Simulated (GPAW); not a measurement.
An input for GPAW 26.7.0 (F (C2/c)):

```python
import json
import numpy as np
from gpaw.mpi import world
from gpaw.response.g0w0 import G0W0

gw = G0W0('full.gpw',
    filename='gw',
    kpts=[0],
    bands=(12, 16),
    ecut=60,
    nbands=56,
    integrate_gamma='WS',
    frequencies={'type': 'nonlinear', 'domega0': 0.1, 'omega2': 15.0},
    eta=0.1,
    nblocksmax=True)
gw.calculate()
res = {mode: {k: v for k, v in r.items() if k != 'sigma_eskwn'}
       for mode, r in gw.all_results.items()}

if world.rank == 0:
    with open('result.json', 'w') as f:
        json.dump(res, f, default=lambda x: x.tolist())
```

```sh
mpirun -n 4 gpaw python run.py
```

The stored states that it reads are on a 4×4×2 mesh. Symmetry: C2/c, No. 15, monoclinic system. The conventional cell has a = 5.113 Å, b = 3.168 Å, c = 6.622 Å, α = 90.00°, β = 94.87°, γ = 90.00°. Nearest to F lie 1 F at 1.41 Å.

How long will it take on 4 MPI ranks of Arm Neoverse N1, shared host, and how much memory?

It took 65 s; on shared hardware allow 33 s to 2.2 min. Peak host memory was 0.95 GiB.

The screening grows as filled bands × empty bands × pairs of k points, times the square of the screening basis for the matrix.

[Paths, hosts, dates, memory and timing lines, banners, echoed tables and standing remarks are left out of the program output.]

[Logs are printed without paths, hosts, clocks, repeated set-up lines and the standing remarks that a program may print on its own settings, such as how far it seeks lower states.]

[Runs of the session that timed out or met a known fault of the program may be left out.]

[Hosts, paths, dates, database ids (printed as entryN), source tags and the programs' standing remarks are cut or masked in the printed files.]
